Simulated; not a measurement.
## Charge state +1 of V_C (site 1) in SiC (P6_3mc)

How does the lattice of SiC (P6_3mc) respond to V_C (site 1) at charge +1, and which states lie at the filling edge? The model is a cell of 108 host atoms with 1 C taken out.

Main program and level: unnamed code; plane-wave PAW DFT, r2SCAN; relaxation and single points of a defect supercell at fixed charge in a uniform background.

### Step 1. The structure

The cell holds 107 atoms: 54 Si and 53 C. Its edges and angles: a = 9.236 Å, b = 9.236 Å, c = 15.108 Å, α = 90.0°, β = 90.0°, γ = 120.0°. It derives from SiC (space group P6_3mc). Nearest the centre at fractional (0.556, 0.444, 0.542): Si88 at 1.89 Å, Si53 at 1.89 Å, Si100 at 1.89 Å, Si51 at 1.89 Å, C47 at 3.08 Å, C94 at 3.08 Å, C106 at 3.08 Å, C11 at 3.08 Å. The cell carries charge +1.

Known beforehand: the electronic dielectric constant, (7.09, 7.09, 7.35), and the static one, (10.43, 10.43, 10.95), computed on the host (DFPT, PBEsol, on the r2SCAN cell), and a cell off the functional's own equilibrium shifts the ionic part.

The cell's shortest repeat is 9.2 Å.

The run is spin-polarised, with the moment locked to 1 μB.

### Step 2. Relaxing the atoms, r2SCAN

Random displacements of about 0.05 Å break the site symmetry at the start, so that the relaxation can reach a distorted minimum if there is one. Forces are taken at one point at (¼, ¼, ¼). The cell holds 1 electron fewer than the neutral one, with a uniform background that keeps it neutral on the whole. The electron count is odd, so at least one spin is unpaired; this run locks the moment at 1 μB.

Contents of qp1_M1.relax/input.yaml:

```yaml
crystal:
  lattice:
    - [3.07866498, 0.0, 0.0]
    - [-1.53933249, 2.66620208, 0.0]
    - [0.0, 0.0, 15.1078644]
  atoms:
    - { symbol: Si, position: [0.33333333, 0.66666667, 0.8329854] }
    - { symbol: Si, position: [0.66666667, 0.33333333, 0.3329854] }
    - { symbol: Si, position: [0.66666667, 0.33333333, 0.66650102] }
    - { symbol: Si, position: [0.33333333, 0.66666667, 0.16650102] }
    - { symbol: Si, position: [0.0, 0.0, 0.49972248] }
    - { symbol: Si, position: [0.0, 0.0, 0.99972248] }
    - { symbol: C, position: [0.0, 0.0, 0.87436694] }
    - { symbol: C, position: [0.0, 0.0, 0.37436694] }
    - { symbol: C, position: [0.33333333, 0.66666667, 0.70799668] }
    - { symbol: C, position: [0.66666667, 0.33333333, 0.20799668] }
    - { symbol: C, position: [0.66666667, 0.33333333, 0.54152848] }
    - { symbol: C, position: [0.33333333, 0.66666667, 0.04152848] }
  supercell: [3, 3, 1]
  defects: [{ vacancy: 58 }]
total_charge: 1
basis:
  ecutwfc: 500
  xc_grid: 2
hamiltonian:
  xc: r2scan
  pseudopotentials: { kind: paw, paw: { folder: soft_1 } }
kpoints:
  mp_grid: { grid: [1, 1, 1], shift: [0.25, 0.25, 0.25] }
magnetization:
  spin_polarized: true
  initial_magnetization: 1
  spin_locking: { lock_magnetization: hard }
scf:
  occupations: { method: fixed }
  max_iter: 60
output:
  forces: true
  charged_corrections:
    epsilon: [7.09, 7.09, 7.35]
    static_epsilon: [10.43, 10.43, 10.95]
relax:
  f_tol: 0.02
  max_steps: 80
  random_displacement: { amplitude: 0.05, seed: 7305 }
checkpoint:
  write: "../qp1_M1.relax.run"
  compress: false
  write_wavefunctions: true
  write_every: 100000
```

Command:

```bash
$ dft run input.yaml --threads 4 --pin off --max-ram 15073MiB --backend cpu --events-out ev --progress --plain --runs-dir out
```

Numbers of over 12 decimals in the logs are rounded to 6 here.

The program printed:

```text
[... repeated set-up lines and file paths are left out, and long positions are rounded to six places ...]
Warning: This run holds its total moment fixed (magnetization.spin_locking.lock_magnetization: hard) and mixes its density by anderson or broyden (scf.mixing.algorithm, typed or taken by auto). [...]
Engine: dft, aarch64-unknown-linux-gnu
Pseudopotentials: kind: paw
Pseudopotential: Si, paw, valence charge 4, recommended cutoff 500 eV (meta_gga), soft_1/Si.paw
Pseudopotential: C, paw, valence charge 4, recommended cutoff 500 eV (meta_gga), soft_1/C.paw
Functional definition: r2SCAN
  parameter k0 = 0.174
  parameter k1 = 0.065
  parameter a1 = 4.9479
  exchange = r2scan_x(k0 = k0, k1 = k1, a1 = a1)
  correlation = r2scan_c
Crystal: 107 atoms, lattice volume = 1116.095 Å³
Basis set: ecut = 500 eV, 28399 PW (Γ), exchange–correlation on 144×144×240 points (8 copies of the dense FFT grid, shifted against one another)
Bands: 321, of which v1, the nominal top of the filled ones, is band 214 counted from 1 (213 counted from 0)
Symmetry: 1 space group operations
k-points: 1
Non-local potential: Si, projectors of the file, l = 0: 2, l = 1: 2, l = 2: 1
Non-local potential: C, projectors of the file, l = 0: 2, l = 1: 2, l = 2: 1
PAW form: soft (Blöchl's): semilocal exchange-correlation on the pseudo side does not see the compensation charge
PAW frozen core: Si, regenerated for the run's functional (the file was generated under x = pbe(κ = 0.804, μ = 0.219515), c = pbe(β = 0.066725))
PAW frozen core: C, regenerated for the run's functional (the file was generated under x = pbe(κ = 0.804, μ = 0.219515), c = pbe(β = 0.066725))
PAW one-centre angular grid: Si, 302 points (default); XC on 160 Gauss nodes
PAW one-centre angular grid: C, 302 points (default); XC on 219 of its mesh's 2255 points in the sphere
Initial density: superposition of atomic densities (chi_scale 0.1, normalization cell)
Starting moments: Σ|m| = 1 μB on 107 of 107 sites
Initial wavefunctions: pseudopotential atomic-orbital guess
Functional: x = r2scan, c = r2scan; τ floored in thin density (d = 2e-4 eV/Å³)
SCF iter   1: F=—  HF=-47961.492096 eV  |F-HF|=—  |Δ(HF+E_count)|=         —  Δρ=7.25e-2 (↑7.20e-2 ↓7.25e-2)  dr2=2.98e2  dr2_τ=7.44e0  dr2_m=2.73e-2  M=1.000 μB ∫|m|=1.003 μB  β_m=1.20  ethr=3.10e-3  ⟨swp⟩=5.0  Hψ=2204  notcnv=0  defer=208
preconditioner: auto → Resta (q_TF=auto, 2.325 Å⁻¹)  ε∞=3.8  [insulator: Δε(μ)=0.127 eV  Ē_g=13.674 eV  n_scr=244 (ndim 8)  ℏωp=23.0 eV  f_vac=0.000  ε∞_Penn≈3.8]
spin=Collinear: Resta preconditioning applied to the charge; magnetization (m = ρ↑ − ρ↓) channel mixes plain (no charge-response kernel on spin).
SCF iter   2: F=—  HF=-47902.832754 eV  |F-HF|=—  |Δ(HF+E_count)|=    5.87e1  Δρ=4.17e-2 (↑4.17e-2 ↓4.16e-2)  dr2=9.50e1  dr2_τ=4.01e-1  dr2_m=5.07e-3  M=1.000 μB ∫|m|=1.097 μB  β_m=1.20  ethr=3.10e-3  ⟨swp⟩=3.0  Hψ=1103  notcnv=0  defer=210  κ⁻¹=1.0e0(r=1)
SCF iter   3: F=—  HF=-47885.127771 eV  |F-HF|=—  |Δ(HF+E_count)|=    1.77e1  Δρ=1.57e-2 (↑1.57e-2 ↓1.57e-2)  dr2=7.66e0  dr2_τ=3.46e-2  dr2_m=1.76e-3  M=1.000 μB ∫|m|=1.205 μB  β_m=1.20  ethr=3.10e-3  ⟨swp⟩=3.0  Hψ=1102  notcnv=0  defer=210  κ⁻¹=5.9e-2(r=2)
SCF iter   4: F=—  HF=-47885.868089 eV  |F-HF|=—  |Δ(HF+E_count)|=   7.40e-1  Δρ=1.05e-2 (↑1.05e-2 ↓1.05e-2)  dr2=2.89e0  dr2_τ=1.48e-2  dr2_m=4.50e-4  M=1.000 μB ∫|m|=1.209 μB  β_m=1.20  ethr=1.79e-3  ⟨swp⟩=3.0  Hψ=869  notcnv=0  defer=211  κ⁻¹=3.5e-3(r=3)
SCF iter   5: F=—  HF=-47886.352176 eV  |F-HF|=—  |Δ(HF+E_count)|=   4.84e-1  Δρ=1.26e-3 (↑1.24e-3 ↓1.26e-3)  dr2=7.59e-2  dr2_τ=7.20e-4  dr2_m=3.38e-4  M=1.000 μB ∫|m|=1.195 μB  β_m=1.20  ethr=6.76e-4  ⟨swp⟩=3.0  Hψ=771  notcnv=0  defer=211  κ⁻¹=6.3e-5(r=4)
SCF iter   6: F=—  HF=-47886.354472 eV  |F-HF|=—  |Δ(HF+E_count)|=   2.30e-3  Δρ=6.96e-4 (↑6.76e-4 ↓6.96e-4)  dr2=1.92e-2  dr2_τ=1.33e-4  dr2_m=1.13e-4  M=1.000 μB ∫|m|=1.176 μB  β_m=1.20  ethr=1.78e-5  ⟨swp⟩=3.0  Hψ=879  notcnv=0  defer=211  κ⁻¹=5.1e-5(r=5)
SCF iter   7: F=—  HF=-47886.359687 eV  |F-HF|=—  |Δ(HF+E_count)|=   5.21e-3  Δρ=3.84e-4 (↑3.84e-4 ↓3.63e-4)  dr2=4.50e-3  dr2_τ=2.03e-5  dr2_m=6.48e-5  M=1.000 μB ∫|m|=1.173 μB  β_m=1.20  ethr=4.49e-6  ⟨swp⟩=3.0  Hψ=771  notcnv=0  defer=211  κ⁻¹=5.1e-6(r=6)
SCF iter   8: F=—  HF=-47886.360437 eV  |F-HF|=—  |Δ(HF+E_count)|=   7.50e-4  Δρ=2.19e-4 (↑2.19e-4 ↓1.92e-4)  dr2=1.71e-3  dr2_τ=5.74e-6  dr2_m=1.73e-5  M=1.000 μB ∫|m|=1.173 μB  β_m=1.20  ethr=1.05e-6  ⟨swp⟩=3.0  Hψ=978  notcnv=0  defer=211  κ⁻¹=2.3e-6(r=7)
SCF iter   9: F=—  HF=-47886.360692 eV  |F-HF|=—  |Δ(HF+E_count)|=   2.55e-4  Δρ=1.00e-4 (↑8.34e-5 ↓1.00e-4)  dr2=4.03e-4  dr2_τ=9.39e-7  dr2_m=4.08e-6  M=1.000 μB ∫|m|=1.173 μB  β_m=1.20  ethr=4.00e-7  ⟨swp⟩=3.0  Hψ=876  notcnv=0  defer=211  κ⁻¹=1.3e-6(r=8)
SCF iter  10: F=—  HF=-47886.360778 eV  |F-HF|=—  |Δ(HF+E_count)|=   8.60e-5  Δρ=4.55e-5 (↑4.55e-5 ↓4.39e-5)  dr2=7.38e-5  dr2_τ=2.98e-7  dr2_m=7.02e-6  M=1.000 μB ∫|m|=1.171 μB  β_m=1.20  ethr=9.43e-8  ⟨swp⟩=2.5  Hψ=816  notcnv=0  defer=211  κ⁻¹=3.7e-7(r=8)
SCF iter  11: F=—  HF=-47886.360843 eV  |F-HF|=—  |Δ(HF+E_count)|=   6.50e-5  Δρ=3.31e-5 (↑3.31e-5 ↓2.62e-5)  dr2=4.19e-5  dr2_τ=1.31e-7  dr2_m=2.68e-6  M=1.000 μB ∫|m|=1.172 μB  β_m=1.20  ethr=1.73e-8  ⟨swp⟩=3.0  Hψ=1031  notcnv=0  defer=211  κ⁻¹=2.7e-6(r=8)
SCF iter  12: F=—  HF=-47886.360869 eV  |F-HF|=—  |Δ(HF+E_count)|=   2.57e-5  Δρ=1.31e-5 (↑1.31e-5 ↓1.23e-5)  dr2=6.37e-6  dr2_τ=2.67e-8  dr2_m=3.15e-7  M=1.000 μB ∫|m|=1.172 μB  β_m=1.20  ethr=2.34e-9  ⟨swp⟩=3.0  Hψ=2268  notcnv=0  κ⁻¹=9.0e-7(r=8)
SCF iter  13: F=-47886.360872 eV  HF=-47886.360872 eV  |F-HF|=4.16e-7  |Δ(HF+E_count)|=   3.72e-6  Δρ=6.13e-6 (↑6.13e-6 ↓5.79e-6)  dr2=1.43e-6  dr2_τ=5.73e-9  dr2_m=2.58e-8  M=1.000 μB ∫|m|=1.172 μB  ethr=1.49e-9  ⟨swp⟩=4.5  Hψ=1824  notcnv=0
SCF 1 converged in 13 iterations: F = -47886.360872 eV  dr2 = 1.43e-6
  greatest PAW one-centre occupation: 0.671 electrons in one spin orbital (limit 2), on the C atom at site 22 (counted from 0), in its partial waves of l = 0
relax step   1: F+E_penalty+E_count = -47886.36087206 eV  Δ(F+E_penalty+E_count) = +0.000e0 eV  max|allowed force component| = 2.500e0 eV/Å  Δτ_max = 0.0000 Å  (13 SCF iters, dr2 threshold 1.00e-5 eV, accepted)
[... the SCF cycles and remarks between the steps are left out from here to the last step ...]
relax step   2: F+E_penalty+E_count = -47889.41621122 eV  Δ(F+E_penalty+E_count) = -3.055e0 eV  max|allowed force component| = 1.257e0 eV/Å  Δτ_max = 0.1364 Å  (8 SCF iters, dr2 threshold 1.00e-4 eV, accepted)
[...]
SCF iter   4: F=—  HF=-47890.395623 eV  |F-HF|=—  |Δ(HF+E_count)|=   4.81e-4  Δρ=2.04e-5 (↑1.39e-5 ↓2.04e-5)  dr2=1.29e-5  dr2_τ=2.07e-8  dr2_m=2.65e-7  M=1.000 μB ∫|m|=1.204 μB  β_m=1.20  ethr=1.40e-8  ⟨swp⟩=2.0  Hψ=762  notcnv=0  defer=200  κ⁻¹=3.1e-2(r=3)
SCF iter   5: F=—  HF=-47890.395632 eV  |F-HF|=—  |Δ(HF+E_count)|=   9.14e-6  Δρ=5.73e-6 (↑5.20e-6 ↓5.73e-6)  dr2=1.45e-6  dr2_τ=3.88e-9  dr2_m=4.40e-8  M=1.000 μB ∫|m|=1.204 μB  β_m=1.20  ethr=3.01e-9  ⟨swp⟩=3.0  Hψ=871  notcnv=0  defer=200  κ⁻¹=2.1e-3(r=4)
SCF iter   6: F=—  HF=-47890.395633 eV  |F-HF|=—  |Δ(HF+E_count)|=   7.77e-7  Δρ=2.75e-6 (↑2.75e-6 ↓2.62e-6)  dr2=3.30e-7  dr2_τ=7.58e-10  dr2_m=9.90e-9  M=1.000 μB ∫|m|=1.204 μB  β_m=1.20  ethr=3.41e-10  ⟨swp⟩=3.0  Hψ=885  notcnv=0  defer=200  κ⁻¹=8.7e-4(r=5)
SCF iter   7: F=—  HF=-47890.395633 eV  |F-HF|=—  |Δ(HF+E_count)|=   1.12e-7  Δρ=1.34e-6 (↑1.24e-6 ↓1.34e-6)  dr2=5.86e-8  dr2_τ=1.90e-10  dr2_m=1.83e-9  M=1.000 μB ∫|m|=1.204 μB  β_m=1.20  ethr=2.34e-11  ⟨swp⟩=5.0  Hψ=1827  notcnv=0  κ⁻¹=2.1e-4(r=6)
SCF iter   8: F=—  HF=-47890.395633 eV  |F-HF|=—  |Δ(HF+E_count)|=   3.53e-8  Δρ=5.83e-7 (↑5.77e-7 ↓5.83e-7)  dr2=1.20e-8  dr2_τ=5.31e-11  dr2_m=4.41e-10  M=1.000 μB ∫|m|=1.204 μB  β_m=1.20  ethr=1.37e-11  ⟨swp⟩=4.0  Hψ=1822  notcnv=0  κ⁻¹=4.7e-5(r=7)
SCF iter   9: F=-47890.395633 eV  HF=-47890.395633 eV  |F-HF|=1.70e-9  |Δ(HF+E_count)|=   7.71e-9  Δρ=2.95e-7 (↑2.82e-7 ↓2.95e-7)  dr2=2.40e-9  dr2_τ=1.10e-11  dr2_m=1.15e-10  M=1.000 μB ∫|m|=1.204 μB  ethr=2.81e-12  ⟨swp⟩=4.0  Hψ=1400  notcnv=0
SCF 6 converged in 9 iterations: F = -47890.395633 eV  dr2 = 2.40e-9
relax step   6: F+E_penalty+E_count = -47890.39563329 eV  Δ(F+E_penalty+E_count) = -3.154e-4 eV  max|allowed force component| = 1.843e-2 eV/Å  Δτ_max = 0.0047 Å  (9 SCF iters, accepted)
NSCF: frozen V_eff on 1 k-points
the band table was solved once a step of the walk had ended and its energy, with any forces and stress, was formed, with the checks that follow a solve (3428 applications of the Hamiltonian). They found nothing against the state; [...]
iter 1 solved again at ethr=1.00e-12 eV; its pass at ethr=3.10e-3 eV (dr2=2.40e-9 eV) is discarded
SCF iter   1: F=—  HF=-47890.395633 eV  |F-HF|=—  |Δ(HF+E_count)|=         —  Δρ=2.95e-7 (↑2.81e-7 ↓2.95e-7)  dr2=2.39e-9  dr2_τ=1.10e-11  dr2_m=1.14e-10  M=1.000 μB ∫|m|=1.204 μB  β_m=1.20  ethr=1.00e-12  ⟨swp⟩=2.5  Hψ=2240  notcnv=0
SCF iter   2: F=-47890.395633 eV  HF=-47890.395633 eV  |F-HF|=8.88e-10  |Δ(HF+E_count)|=   1.49e-9  Δρ=2.05e-7 (↑2.05e-7 ↓2.04e-7)  dr2=1.32e-9  dr2_τ=5.02e-12  dr2_m=1.34e-11  M=1.000 μB ∫|m|=1.204 μB  ethr=1.00e-12  ⟨swp⟩=2.5  Hψ=1077  notcnv=0
SCF 7 converged in 2 iterations: F = -47890.395633 eV  dr2 = 1.32e-9
NSCF: frozen V_eff on 1 k-points
the band table was solved once a step of the walk had ended and its energy, with any forces and stress, was formed, with the checks that follow a solve (2076 applications of the Hamiltonian). They found nothing against the state; [...]
SCF converged after 2 iterations
Stability not checked: this state was not tested for a lower state beside it, because the mixer in use, unlike msr1, does not test its closes by its own steps (another_mixer; see scf.mixing.algorithm and scf.lower_state_search)
Magnetization: 1.0000 μB (214.0000 up, 213.0000 down)
Absolute magnetization: 1.2081 μB (∫|ρ↑−ρ↓|, with the PAW one-centre terms)
Spin contamination: 0.0173 ħ² per cell (⟨S²⟩ above its minimum at these occupations)
Per-site moments (μB) at R_I (Å): [(-3.8359211041836e-5, 0.775215), (0.000579336, 0.774901), (0.000811611, 0.775008), [... 104 left out ...]
Free energy (F): -47890.395633 eV
Harris-Foulkes:  -47890.395633 eV  (|F-HF|=8.88e-10)
Internal energy: -47890.395633 eV  (E = F + TS)
E sigma→0 (E₀):  -47890.395633 eV
Fermi energy:    10.472727 (↑ 10.472727, ↓ 9.002868) eV
--- Per-component energies (eV) ---
  E_band       = 1323.253958
  E_kinetic    = 7093.753629
  E_local      = -5227.661102  (includes V_loc(G=0)·N_el)
  E_nonlocal   = 2353.264011
  E_hartree    = 1792.099562
  E_xc         = -5415.977740
  E_vxc        = -6276.850503  (∫ρ·V_xc dr)
  E_paw        = -33371.087544  (= ΣΔE_a)
  E_vpaw       = -495.183956  (= ΣTr[D̂ρ^β])
  E_aug_tail   = 0.000798  (compensation charges beyond the density's cutoff)
  E_vtau       = 291.732000  (kinetic-family band-sum trace: ∫τ·v_τ [+ j·A + Jᵃ·Aᵃ] dr)
  E_ewald      = -15109.346844
  E_core_change = -5.440403  (= ΣΔE_core)
  E_smearing   = -0.000000  (= −TS)
  E_closure    = 0.000000  (closes the sum)
  E_deformation_potential = 17.971700  (in the stress; not in F)
  Σ components = -47890.395633   (vs F -47890.395633, Δ=0.00e0)
--- Forces (eV/Å), atoms counted from 1 ---
  atom   1  Si     0.00114783     0.00141937    -0.00131219
  atom   2  Si     0.00149691    -0.00125532    -0.00269516
  [... 8 atoms left out ...]
  atom  11  C      0.00574610     0.01315649    -0.00157273
  [... 11 atoms left out ...]
  atom  23  C      0.00546231    -0.00045706    -0.00543562
  [... 23 atoms left out ...]
  atom  47  C     -0.00226585    -0.00197011     0.00038380
  [... 3 atoms left out ...]
  atom  51  Si    -0.00957668    -0.01487866     0.00451305
  [... 1 atom left out ...]
  atom  53  Si    -0.01027829    -0.00190794     0.00832982
  [... 16 atoms left out ...]
  atom  70  C     -0.00150022    -0.00233694     0.00434509
  [... 17 atoms left out ...]
  atom  88  Si    -0.00057278     0.01277088    -0.00778761
  [... 5 atoms left out ...]
  atom  94  C      0.00652379     0.00147234     0.00007064
  [... 5 atoms left out ...]
  atom 100  Si     0.00966003    -0.00828361    -0.01924133
  [... 5 atoms left out ...]
  atom 106  C     -0.00156937    -0.00240922     0.00383681
  [... 1 atom left out ...]
  max |Σ_I F_I| component: 8.54e-2 eV/Å
--- Charged-cell corrections in eV (Makov–Payne, q = +1.000 e, ε = [10.430, 10.430, 10.950]) ---
  F (periodic)     = -47890.395633  (uncorrected; the corrections below are reported, never added to it)
  E_corr1          = +0.166523  (monopole, q²α_M/2ε̄L, of the cell on which ε is isotropic)
  F Makov-Payne    = -47890.229111  (F + E_corr1; no measured alignment; for a localised charge, not one spread in a band: unchecked)
  no potential alignment in this run, which stands beside a crystal: run the host's input off dft write-host-input, and read the two finished runs by dft place-levels (neither reads a slab, a wire or a sheet, whose cell leaves a vacuum)
--- Band table (eV) ---
  k-point 0 ↑: bands = ["-6.4910", "-6.2075", "-6.0283", "-5.9688", [... 313 left out ...] "17.9916", "18.0033", "18.0304", "18.0758"]
  k-point 0 ↓: bands = ["-6.4785", "-6.1992", "-6.0226", "-5.9533", [... 313 left out ...] "18.0051", "18.0191", "18.0464", "18.0829"]
--- Relaxed structure (6 steps of the walk, 6 accepted, 0 SCFs on fresh bases) ---
  F+E_penalty+E_count = -47890.39563329 eV   max|allowed force component| = 1.843e-2 eV/Å
  atoms:
    - { symbol: Si, position: [0.111047, 0.221451, 0.833452] }
    - { symbol: Si, position: [0.222840, 0.112000, 0.333421] }
    [... 8 atoms left out ...]
    - { symbol: C, position: [0.218999, 0.107419, 0.542446] }
    [... 11 atoms left out ...]
    - { symbol: C, position: [0.222285, 0.445595, 0.542461] }
    [... 23 atoms left out ...]
    - { symbol: C, position: [0.555169, 0.114731, 0.542216] }
    [... 3 atoms left out ...]
    - { symbol: Si, position: [0.550782, 0.440722, 0.668559] }
    [... 1 atom left out ...]
    - { symbol: Si, position: [0.325201, 0.326281, 0.502776] }
    [... 16 atoms left out ...]
    - { symbol: C, position: [0.556410, 0.776569, 0.541877] }
    [... 17 atoms left out ...]
    - { symbol: Si, position: [0.671856, 0.335205, 0.498865] }
    [... 5 atoms left out ...]
    - { symbol: C, position: [0.889769, 0.447335, 0.542261] }
    [... 5 atoms left out ...]
    - { symbol: Si, position: [0.677583, 0.675603, 0.498535] }
    [... 5 atoms left out ...]
    - { symbol: C, position: [0.893920, 0.781857, 0.541781] }
    [... 1 atom left out ...]
```

It took 7.1 min on 4 threads of Arm Neoverse V2, shared host; peak memory 5.2 GiB.

The steps of the relaxation:

```
step  energy less that of the first step (eV)  largest force component (eV/Å)
   1                                   0.0000                          2.4997
   2                                  -3.0553                          1.2569
   3                                  -4.0257                          0.1779
   4                                  -4.0337                          0.0471
   5                                  -4.0344                          0.0259
   6                                  -4.0348                          0.0184
```

The atoms that moved most (Å, from the sites as typed, ahead of the random displacement, the mean shift of all atoms taken out):

```
 atom      dx      dy      dz  length
Si100   0.058   0.069  -0.022   0.092
 Si53  -0.045  -0.059   0.043   0.085
 Si51  -0.029  -0.033   0.028   0.051
  C92  -0.018  -0.015  -0.041   0.047
 Si88   0.037   0.012  -0.017   0.043
  C56   0.008   0.012   0.038   0.041
 C106   0.026   0.030   0.000   0.039
  C11  -0.015  -0.032   0.010   0.037
```

The largest force component ends at 0.0184 eV/Å, within the tolerance of 0.02 eV/Å. The energy fell by 4.03 eV, counted from the randomly displaced start.

The atoms nearest to the centre after the run:

```
 atom  distance (Å)
 Si88         1.916
 Si51         1.920
 Si53         1.933
Si100         1.961
  C92         3.038
  C47         3.043
  C56         3.045
  C91         3.061
  C57         3.062
  C70         3.064
  C94         3.074
  C45         3.082
  C23         3.083
 C103         3.097
  C11         3.111
 C106         3.121
```

[end of part 1 of 2]

[Logs are printed without paths, hosts, clocks, repeated set-up lines and the standing remarks that a program may print on its own settings, such as how far it seeks lower states.]

[Hosts, paths, dates, database ids (printed as entryN), source tags and the programs' standing remarks are cut or masked in the printed files.]

[A defect's name tells the site on which it was built; relaxed atoms can leave that site.]

[For some hosts the program warned that the k-mesh of the response run may be too coarse for force constants and the static dielectric constant; such warnings are not shown here.]
